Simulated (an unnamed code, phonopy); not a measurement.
```
! title: How KF (Carobbiite, Fm-3m) expands on warming
! method: DFT LDA, scalar-relativistic, plane waves, PAW
! program: the unnamed code and phonopy 4.10.0
! settings of one run: cutoff 487.2 eV, 8×8×8 k-mesh, fixed occupations, highest temperature 800 K, menu sort converge, 4×4×4 q-mesh
! cost: 9 runs, 25 min in all on 4 threads of Arm Neoverse V1, shared host (the runs of this entry)
! notes: The program’s warnings: thermal expansion settings.
! settings of these figures: LDA, 487.2 eV, k 8×8×8, q 4×4×4
! volume expansion coefficient at 298 K: 95.53 1e-6/K
! C_P at 298 K: 24.54 J/mol-atom/K
! entropy at 298 K: 32.36 J/mol-atom/K
! isothermal bulk modulus at 298 K: 36.59 GPa
! Grüneisen parameter at 298 K: 1.587
! volume at 298 K: 17.71 Å³/atom
! principal linear expansion coefficients at 298 K: 31.84, 31.84, 31.84 1e-6/K
CELL_PARAMETERS angstrom
0.00000 2.58107 2.58107
2.58107 0.00000 2.58107
2.58107 2.58107 0.00000
ATOMIC_POSITIONS crystal
K 0.00000 0.00000 0.00000
F 0.50000 0.50000 0.50000
```

[Logs are printed without paths, hosts, clocks, repeated set-up lines and the standing remarks that a program may print on its own settings, such as how far it seeks lower states.]

[Hosts, paths, dates, database ids (printed as entryN), source tags and the programs' standing remarks are cut or masked in the printed files.]

[A step with changed settings may run another functional than the one named; its input shows which.]
